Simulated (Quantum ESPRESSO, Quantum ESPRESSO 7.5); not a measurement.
# Ir(100) under a row of overlayers

Aim: how a monolayer of each of several elements shifts the work function of Ir(100).

Calculated with Quantum ESPRESSO 7.5; plane-wave DFT, LDA, GBRV ultrasoft pseudopotentials (geometry by pw.x at PBE, GBRV ultrasoft).

Experimental background.

“Anisotropic work function of elemental crystals” (2019, arxiv:1902.07811) quotes from earlier work for Ir (clean (100) face, which reconstructs): work function (clean (100) face, which reconstructs) 5.96 eV.

## 1. Set-up

The cell holds 5 atoms: 5 Ir. Its edges and angles: a = 2.715 Å, b = 2.715 Å, c = 23.680 Å, α = 90.0°, β = 90.0°, γ = 90.0°. It derives from Ir. Vacuum lies along c.

Structure file:

```cif
data_structure
_symmetry_space_group_name_H-M 'P 1'
_symmetry_Int_Tables_number 1
_cell_length_a 2.7153
_cell_length_b 2.7153
_cell_length_c 23.6800
_cell_angle_alpha 90.000
_cell_angle_beta 90.000
_cell_angle_gamma 90.000
_cell_volume 174.59
loop_
_atom_site_label
_atom_site_type_symbol
_atom_site_fract_x
_atom_site_fract_y
_atom_site_fract_z
_atom_site_occupancy
Ir1 Ir 0.00000 0.00000 0.33784 1
Ir2 Ir 0.50000 0.50000 0.41892 1
Ir3 Ir 0.00000 0.00000 0.50000 1
Ir4 Ir 0.50000 0.50000 0.58108 1
Ir5 Ir 0.00000 0.00000 0.66216 1
```

This is the clean slab. Each overlayer is one atom a surface cell, set on the hollow site and held there by symmetry.

This run has no spin polarisation although its electron count is odd. A spin-polarised state was not tried and may lie lower.

## 2. Relaxing the ions, clean face, with nosym = False

A first try, with the settings that serve most slabs.

File clean.relax.try.in:

```
&control
  prefix = 'clean.relax'
  outdir = './out'
  pseudo_dir = './pseudo'
  nstep = 40
  forc_conv_thr = 0.001
  calculation = 'relax'
/
&system
  ibrav = 0
  nat = 5
  ntyp = 1
  ecutwfc = 40
  ecutrho = 200
  occupations = 'smearing'
  smearing = 'mv'
  degauss = 0.02
/
&electrons
  conv_thr = 1e-07
  mixing_beta = 0.4
  electron_maxstep = 120
  mixing_mode = 'local-TF'
/
&ions
/
ATOMIC_SPECIES
  Ir  192.2170  ir_pbe_v1.2.uspp.F.UPF
CELL_PARAMETERS angstrom
  2.71529003975634 0.00000000000000 0.00000000000000
  0.00000000000000 2.71529003975634 0.00000000000000
  0.00000000000000 0.00000000000000 23.68000000000000
ATOMIC_POSITIONS crystal
  Ir  0.000000000000 0.000000000000 0.337837837838 0 0 0
  Ir  0.500000000000 0.500000000000 0.418918918919 0 0 0
  Ir  0.000000000000 0.000000000000 0.500000000000 0 0 0
  Ir  0.500000000000 0.500000000000 0.581081081081
  Ir  0.000000000000 0.000000000000 0.662162162162
K_POINTS automatic
  10 10 1 0 0 0
```

On the command line:

```
$ OMP_NUM_THREADS=1 mpirun -n 4 pw.x -nk 4 -in clean.relax.try.in > clean.relax.try.out
```

Log:

```text
Program PWSCF v.7.5 starts
[citation notice left out]

     Parallel version (MPI & OpenMP), running on       4 processor cores
     Number of MPI processes:                 4
     Threads/MPI process:                     1

     MPI processes distributed on     1 nodes
[...]
Current dimensions of program PWSCF are:
     Max number of different atomic species (ntypx) = 10
     Max number of k-points (npk) =  40000
     Max angular momentum in pseudopotentials (lmaxx) =  4
     Message from routine setup:
     using ibrav=0 with symmetry is DISCOURAGED, use correct ibrav instead

     K-points division:     npool     =       4
     Subspace diagonalization in iterative solution of the eigenvalue problem:
     a serial algorithm will be used

     G-vector sticks info
     --------------------
     sticks:   dense  smooth     PW     G-vecs:    dense   smooth      PW
     Sum         421     341    109                56453    40345    7395

     Using Slab Decomposition

     bravais-lattice index     =            0
     lattice parameter (alat)  =       5.1312  a.u.
     unit-cell volume          =    1178.1776 (a.u.)^3
     number of atoms/cell      =            5
     number of atomic types    =            1
     number of electrons       =        75.00
     number of Kohn-Sham states=           46
     kinetic-energy cutoff     =      40.0000  Ry
     charge density cutoff     =     200.0000  Ry
     scf convergence threshold =      1.0E-07
     mixing beta               =       0.4000
     number of iterations used =            8  local-TF  mixing
     energy convergence thresh.=      1.0E-04
     force convergence thresh. =      1.0E-03
     Exchange-correlation= SLA  PW   PBE  PBE
                           (   1   4   3   4   0   0   0)
     nstep                     =           40

[...]
PseudoPot. # 1 for Ir read from file:
     ./pseudo/ir_pbe_v1.2.uspp.F.UPF
     Pseudo is Ultrasoft + core correction, Zval = 15.0
     Generated by new atomic code, or converted to UPF format
     Using radial grid of  983 points,  7 beta functions with:
                l(1) =   0
                l(2) =   0
                l(3) =   1
                l(4) =   1
                l(5) =   1
                l(6) =   2
                l(7) =   2
     Q(r) pseudized with  8 coefficients,  rinner =    1.400   1.400   1.400
                                                       1.400   1.400

     atomic species   valence    mass     pseudopotential
     Ir               15.00   192.21700     Ir( 1.00)

     16 Sym. Ops., with inversion, found

   Cartesian axes

     site n.     atom                  positions (alat units)
         1        Ir     tau(   1) = (   0.0000000   0.0000000   2.9462783  )
[...]
total energy              =    -908.56859402 Ry
     estimated scf accuracy    <       2.11984737 Ry

[...]
iteration # 16     ecut=    40.00 Ry     beta= 0.40
[...]
negative rho (up, down):  1.555E+00 0.000E+00

[...]
total energy              =    -908.69895582 Ry
     estimated scf accuracy    <       0.00000012 Ry

     iteration # 17     ecut=    40.00 Ry     beta= 0.40
[...]
negative rho (up, down):  1.555E+00 0.000E+00

[...]
End of self-consistent calculation

          k = 0.0000 0.0000 0.0000 (  5083 PWs)   bands (ev):

   -43.2355 -42.9932 -42.8240 -42.8240 -42.7228 -42.7107 -42.7107 -42.6171
   -42.6171 -42.0090 -42.0052 -41.9491 -41.9491 -41.9490 -41.9490  -3.6832
    -2.2165  -0.9732  -0.2844  -0.2700  -0.0284   0.5047   1.4879   2.4308
     2.8648   3.2472   3.2472   4.1810   4.2444   4.2444   4.7211   5.1623
     5.4235   5.6147   5.6147   5.7757   6.3231   6.9942   7.0487   7.0487
     7.2523   7.6398   7.7793   7.9914   7.9914   8.4637

[...]
the Fermi energy is     6.7640 ev

!    total energy              =    -908.69895587 Ry
     estimated scf accuracy    <          7.8E-09 Ry
     smearing contrib. (-TS)   =       0.00193369 Ry
     internal energy E=F+TS    =    -908.70088955 Ry

     The total energy is F=E-TS. E is the sum of the following terms:
     one-electron contribution =   -7215.31853084 Ry
     hartree contribution      =    3629.59725784 Ry
     xc contribution           =    -251.77833588 Ry
     ewald contribution        =    2928.79871933 Ry

     convergence has been achieved in  17 iterations

     negative rho (up, down):  1.555E+00 0.000E+00

     Forces acting on atoms (cartesian axes, Ry/au):

     atom    1 type  1   force =     0.00000000    0.00000000    0.02704652
     atom    2 type  1   force =     0.00000000    0.00000000   -0.04609028
     atom    3 type  1   force =     0.00000000    0.00000000    0.00000000
     atom    4 type  1   force =     0.00000000    0.00000000    0.04609028
     atom    5 type  1   force =     0.00000000    0.00000000   -0.02704652

     Total force =     0.053440     Total SCF correction =     0.000304

     BFGS Geometry Optimization
     Energy error            =      1.6E-03 Ry
     Gradient error          =      4.6E-02 Ry/Bohr

     number of scf cycles    =   1
     number of bfgs steps    =   0

     energy             new  =    -908.6989558672 Ry

     new trust radius        =       0.0460902765 bohr
     new conv_thr            =       0.0000001000 Ry

ATOMIC_POSITIONS (crystal)
Ir               0.0000000000        0.0000000000        0.3378378378    0   0   0
Ir               0.5000000000        0.5000000000        0.4189189189    0   0   0
Ir               0.0000000000        0.0000000000        0.5000000000    0   0   0
Ir               0.5000000000        0.5000000000        0.5821110610
Ir               0.0000000000        0.0000000000        0.6615577533

 %%%%%%%%%%%%%%%%%%%%%%%%%%%%%%%%%%%%%%%%%%%%%%%%%%%%%%%%%%%%%%%%%%%%%%%%%%%%%%
     Error in routine checkallsym (1):
     some of the original symmetry operations not satisfied
 %%%%%%%%%%%%%%%%%%%%%%%%%%%%%%%%%%%%%%%%%%%%%%%%%%%%%%%%%%%%%%%%%%%%%%%%%%%%%%

     stopping ...
[the rest left out]
```

The job ended after 42 s (4 MPI ranks of Intel Xeon at 2.80GHz (Skylake/Cascade Lake), shared host; peak memory 0.65 GiB).

This try failed: “checkallsym (1): some of the original symmetry operations not satisfied”.

The message: “checkallsym (1): some of the original symmetry operations not satisfied”. The slab starts symmetric, and holding atoms on one side alone breaks that symmetry at the first step; without symmetry the check falls away, at the price of more k points.

(Part 1 of 9 ends here.)

[Logs are printed without paths, hosts, clocks, repeated set-up lines and the standing remarks that a program may print on its own settings, such as how far it seeks lower states.]

[Hosts, paths, dates, database ids (printed as entryN), source tags and the programs' standing remarks are cut or masked in the printed files.]

[Maps of the electrostatic potential energy from the unnamed code leave out the sawtooth potential of an applied field or a dipole correction, so their vacuum need not be flat; planar profiles and work functions include it.]
